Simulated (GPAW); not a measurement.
# S K ELNES/XANES of S on a Se site in Cu2Se from DFT, part 3 of 3

Aim: near-edge spectra at the defect, next to it and farther off in S on a Se site in Cu2Se.

GPAW 26.7.0; X-ray absorption from dipole matrix elements to empty bands, plane-wave PAW PBE.

So far. Step 7 (Spectrum with XCH, Cu atom 8): Main maxima below 24 eV (height): 3.4 eV (1.24) and 12.2 eV (1.47).  Step 7 (Spectrum with XCH, Cu atom 8): The total-energy difference is 9010.38 eV. One term is added: -29.93 eV, since the hole is spin-paired here and a spin-polarised one costs that much less in the free atom (computed apart). The photon energy is then 8980.45 eV. The tabulated edge of the element is 8979 eV. The functional leaves an error of a few eV in such absolute values.

### 8. Spectrum with XCH, Cu atom 9

The holes are 7.1 Å apart. The excited electron is kept in the cell, where it fills the lowest empty states and screens the hole. After the field has converged, empty bands are computed with the density fixed and the dipole matrix elements are summed.

The absorber has 2 Se at 2.51 Å, 1 Se at 2.52 Å and 1 Se at 2.53 Å (tetrahedral; 4.8 Å from the defect atom).

The input, xas.py:

```python
import numpy as np
from ase import Atoms
from ase.parallel import parprint, paropen
from gpaw import GPAW, PW, FermiDirac, Mixer, MixerDif, setup_paths
from gpaw.test import gen
setup_paths.insert(0, '.')
gen('Cu', name='fch1s', xcname='PBE', corehole=(1, 0, 1), write_xml=True)
from gpaw.mpi import world
world.barrier()

atoms = Atoms('SSe5Cu12',
    cell=[[2.901009, 5.802018, 2.901009],
     [5.802018, -2.901009, -2.901009],
     [-2.901009, 5.802018, -2.901009]],
    scaled_positions=[[0.9995508, 0.9997971, 0.9994301],
     [0.4990453, 0.3284452, 0.1652357],
     [0.9989771, 0.6667782, 0.3344897],
     [0.9978887, 0.3341482, 0.6682754],
     [0.4971423, 0.6695205, 0.8360848],
     [0.4990759, 0.9995655, 0.4997626],
     [0.3590855, 0.9994051, 0.878475],
     [0.8800201, 0.318057, 0.0411566],
     [0.3769736, 0.6644316, 0.2078958],
     [0.3753427, 0.3339023, 0.5413602],
     [0.8778656, 0.6802705, 0.7205108],
     [0.8798137, 0.9990473, 0.3563988],
     [0.1194157, 0.000804, 0.641733],
     [0.6244759, 0.3341378, 0.7919989],
     [0.1173349, 0.6823158, 0.9596074],
     [0.118967, 0.3166983, 0.2774146],
     [0.6247325, 0.6651144, 0.4567802],
     [0.6447679, 0.9976846, 0.1173891]],
    pbc=True)
atoms.calc = calc = GPAW(legacy_gpaw=True, mode=PW(400, force_complex_dtype=True), xc='PBE', setups={8: 'fch1s'},
    kpts={'size': (2, 3, 3), 'gamma': True}, occupations=FermiDirac(0.1),
    charge=-1, mixer=Mixer(0.1, 5, 50), maxiter=150,
    convergence={'density': 0.0001, 'eigenstates': 1e-6}, txt='scf.txt')
energy = atoms.get_potential_energy() + calc.get_reference_energy()
ef = calc.get_fermi_level()
out = dict(energy=energy, fermi=ef, forces=atoms.get_forces().tolist())
parprint(f'all-electron energy {energy:.4f} eV, Fermi level {ef:.4f} eV')
ev = np.array([[calc.get_eigenvalues(k, s) for k in range(len(calc.get_ibz_k_points()))] for s in range(calc.get_number_of_spins())])
out['homo'], out['lumo'], out['counts'] = ev[ev < ef].max(), ev[ev > ef].min(), sorted(set((ev < ef).sum((0, 2)).tolist()))
out['filled'] = (ev[:, 0] < ef).sum(1).tolist()

from ase.units import Ha
from gpaw.xas import dipole_matrix_elements
nb = int(calc.get_number_of_electrons() / 2) + 138
top, nb = nb, nb + 8 + nb // 12
nscf = calc.fixed_density(kpts={'size': (3, 3, 3), 'gamma': True}, nbands=nb,
    convergence={'bands': top, 'eigenstates': 1e-5}, maxiter=60, txt='nscf.txt')
cell = atoms.cell.array
ops = [cell.T @ U.T @ np.linalg.inv(cell.T) for U in nscf.wfs.kd.symmetry.op_scc]
E = np.arange(-6, 28, 0.1)
fwhm = np.interp(E, [4, 25], [1.55, 3.5])
Y, X, zero, highest = 0, 0, 1e9, 1e9
for spin in range(nscf.get_number_of_spins()):
    wfs = nscf.wfs
    A = dipole_matrix_elements(wfs.setups[8])
    eps = np.zeros((wfs.kd.nibzkpts, nb))
    d = np.zeros((3, A.shape[1], wfs.kd.nibzkpts, nb), complex)
    for kpt in wfs.kpt_u:
        if kpt.s == spin and 8 in kpt.P_ani:
            eps[kpt.k] = kpt.eps_n * Ha
            d[:, :, kpt.k] = (kpt.weight * wfs.nspins / 2) ** 0.5 * np.inner(A, kpt.P_ani[8])
    world.sum(eps)
    world.sum(d)
    T = np.einsum('amkn,bmkn->abkn', d, d.conj()).real
    T = sum(np.einsum('ai,ijkn,bj->abkn', R, T, R) for R in ops) / len(ops)
    empty = eps > ef
    zero, highest = min(zero, eps[empty].min()), min(highest, eps[:, top - 1].min())
    lines = [(eps, T, empty)] if spin == 0 else lines + [(eps, T, empty)]
for eps, T, empty in lines:
    f = np.einsum('aakn->akn', T).reshape(3, -1)
    x = eps.ravel() - zero
    w = np.interp(x, E, fwhm) / 2.35482
    g = np.exp(-0.5 * ((E[:, None] - x) / w) ** 2) / (w * (2 * np.pi) ** 0.5)
    Y = Y + (f * empty.ravel()) @ g.T
    X = X + (f * ~empty.ravel()) @ g.T
out.update(E=E.round(2).tolist(), xas=Y.tolist(), xes=X.tolist(), zero=zero, valid=highest - zero, nk=len(eps), nb=nb)
for i in range(0, len(E), 10):
    parprint(f'{E[i]:7.2f}', *(f'{v:10.3e}' for v in Y[:, i]))
import json
with paropen('out.json', 'w') as f:
    json.dump(out, f)
```

Started as:

```sh
$ OMP_NUM_THREADS=1 mpirun -n 4 gpaw python xas.py
```

Numbers of over 12 decimals in the logs are rounded to 6 here.

Output:

```text
Input parameters:
  charge: -1
  convergence: {density: 0.0001,
                eigenstates: 1e-06}
  kpts: {gamma: True,
         size: (2, 3, 3)}
  maxiter: 150
  mixer: {backend: pulay,
          beta: 0.1,
          method: separate,
          nmaxold: 5,
          weight: 50}
  mode: {ecut: 400.0,
         force_complex_dtype: True,
         name: pw}
  occupations: {fixmagmom: False,
[...]
*d    :     0.265584
--------------------------------

Diagonalizing with gridspacing h=0.050

state   all-electron     PAW
-------------------------------
4s:      -0.505388    -0.505531
4p:      -0.286135    -0.286235
3d:      -0.734416    -0.734846
*f:                   -0.019789
-------------------------------
all-electron energy -872686.2998 eV, Fermi level 7.7842 eV
[...]
26.00  1.758e-07  1.728e-07  1.744e-07
  27.00  1.593e-07  1.572e-07  1.581e-07
[key lines of the parts left out:]
Converged after 13 iterations.
Dipole moment: (1.594353, 0.461923, 0.345823) |e|*Ang
Free energy:    -70.887012
Fermi level: 7.78420
```

Wall time 4.1 min (4 MPI ranks of Arm Neoverse V1, shared host); peak memory 0.53 GiB.

The Cu K spectrum, Cu atom 9, excited-electron core hole (neutral cell) (energy from the lowest empty level; intensity scaled to a mean of 1 over the first 20 eV):

```tsv
E (eV)	isotropic	ε ∥ x	ε ∥ y	ε ∥ z
-2.0	0.00	0.00	0.00	0.00
-1.5	0.00	0.00	0.00	0.00
-1.0	0.01	0.01	0.01	0.01
-0.5	0.05	0.05	0.06	0.04
0.0	0.15	0.15	0.16	0.14
0.5	0.32	0.32	0.32	0.32
1.0	0.49	0.50	0.47	0.49
1.5	0.58	0.58	0.56	0.58
2.0	0.67	0.66	0.69	0.67
2.5	0.91	0.90	0.94	0.90
3.0	1.20	1.19	1.21	1.20
3.5	1.29	1.29	1.28	1.30
4.0	1.16	1.17	1.14	1.17
4.5	0.99	1.01	0.97	0.99
5.0	0.90	0.93	0.89	0.89
5.5	0.88	0.90	0.89	0.87
6.0	0.92	0.92	0.94	0.90
6.5	0.99	0.99	1.00	0.97
7.0	1.06	1.07	1.05	1.06
7.5	1.13	1.15	1.11	1.13
8.0	1.19	1.22	1.18	1.19
8.5	1.25	1.27	1.24	1.24
9.0	1.28	1.29	1.29	1.26
9.5	1.26	1.25	1.28	1.26
10.0	1.25	1.23	1.25	1.25
10.5	1.29	1.28	1.27	1.30
11.0	1.38	1.39	1.35	1.41
11.5	1.49	1.49	1.47	1.51
12.0	1.56	1.55	1.57	1.56
12.5	1.55	1.52	1.59	1.54
13.0	1.47	1.44	1.51	1.45
13.5	1.32	1.31	1.34	1.32
14.0	1.16	1.16	1.16	1.17
14.5	1.01	1.01	0.99	1.03
15.0	0.88	0.87	0.86	0.90
15.5	0.78	0.78	0.76	0.79
16.0	0.71	0.71	0.70	0.72
16.5	0.67	0.67	0.68	0.68
17.0	0.66	0.65	0.67	0.67
17.5	0.67	0.65	0.69	0.67
18.0	0.69	0.67	0.71	0.69
18.5	0.72	0.70	0.75	0.72
19.0	0.76	0.75	0.78	0.76
19.5	0.80	0.80	0.80	0.79
20.0	0.83	0.83	0.82	0.83
20.5	0.84	0.85	0.82	0.84
21.0	0.84	0.86	0.82	0.84
21.5	0.84	0.86	0.83	0.85
22.0	0.86	0.87	0.86	0.86
22.5	0.90	0.91	0.91	0.90
23.0	0.96	0.96	0.97	0.96
23.5	1.02	1.01	1.03	1.01
24.0	1.07	1.06	1.08	1.06
24.5	1.09	1.08	1.09	1.08
25.0	1.08	1.08	1.08	1.08
```

Main maxima below 24 eV (height): 3.4 eV (1.30), 9.0 eV (1.28) and 12.2 eV (1.57). 

The total-energy difference is 9010.32 eV. With the free-atom term of -29.93 eV for this edge, the photon energy is 8980.39 eV.

### 9. The sites side by side

```tsv
atom	surroundings	onset shift (eV)	energy of the highest intensity below 16 eV
8	1 S at 2.39 Å and 3 Se at 2.55 Å (distorted tetrahedral; 2.4 Å from the defect atom)	+0.00	12.2
9	2 Se at 2.51 Å, 1 Se at 2.52 Å and 1 Se at 2.53 Å (tetrahedral; 4.8 Å from the defect atom)	-0.07	12.2
```

On one energy scale, from the first site's zero:

```tsv
E (eV)	atom 8	atom 9
-2.0	0.00	0.00
-1.0	0.01	0.01
0.0	0.16	0.17
1.0	0.51	0.50
2.0	0.68	0.70
3.0	1.15	1.22
4.0	1.11	1.13
5.0	0.86	0.90
6.0	0.92	0.93
7.0	1.05	1.07
8.0	1.15	1.20
9.0	1.24	1.28
10.0	1.25	1.25
11.0	1.35	1.40
12.0	1.47	1.56
13.0	1.39	1.45
14.0	1.16	1.14
15.0	0.93	0.86
16.0	0.78	0.70
17.0	0.74	0.66
18.0	0.77	0.69
19.0	0.84	0.77
20.0	0.90	0.83
21.0	0.91	0.84
22.0	0.92	0.87
23.0	0.98	0.97
24.0	1.06	1.07
```

### 10. Results

- absorber and edge: S K, atom 1 of the ground-state input (counted from 1)
- surroundings: 1 Cu at 2.38 Å, 4 Cu at 2.39 Å, 1 Cu at 2.40 Å and 2 Cu at 2.41 Å (cubic; the defect atom itself)
- highest intensity below 16 eV: 3.5 eV above the zero, height 2.88
- photon energy of the zero, with the added terms: 2467.6 eV (raw 2484.5 eV; uncertain by a few eV)

The S K edge of atom 1, with 1 Cu at 2.38 Å, 4 Cu at 2.39 Å, 1 Cu at 2.40 Å and 2 Cu at 2.41 Å (cubic; the defect atom itself), has its highest intensity of the first 16 eV at 3.5 eV above the zero, near 2471 eV in photon energy (uncertain by a few eV), 2.9 times the mean level of the first 20 eV (Gaussian full width 0.9 eV up to 4 eV, rising linearly to 3.5 eV at 25 eV). The Cu K spectra of the 2 sites differ in shape by up to 5 % r.m.s. after the best shift, and their zeros spread over 0.07 eV. At the S K edge of atom 1 polarisation matters most near 3.1 eV, where the curves differ by 0.3 on this scale. The cell shows no gap over 0.35 eV; the host's own band filling, the defect's levels or the functional may be the cause. In so small a cell the defects form an ordered array, and no site is far from one. The mesh is coarse (0.36 Å⁻¹ between points), so small maxima may be mesh ripples. Lifetime broadening is put in by hand, and intensities beyond about 20 eV depend on it and on the partial waves.

[Banner, clock and machine lines of the logs are left out without a mark of their own.]

[Logs are printed without paths, hosts, clocks, repeated set-up lines and the standing remarks that a program may print on its own settings, such as how far it seeks lower states.]

[Hosts, paths, dates, database ids (printed as entryN), source tags and the programs' standing remarks are cut or masked in the printed files.]

[Lists of maxima count a maximum above −3 eV only where it reaches 4 % of the highest in the window and stands out from its surroundings by 2 % of it (1.5 % where it reaches 55 %); shoulders and weaker maxima are passed over, and of the rest the first, up to two pre-edge ones and the few strongest are named.]
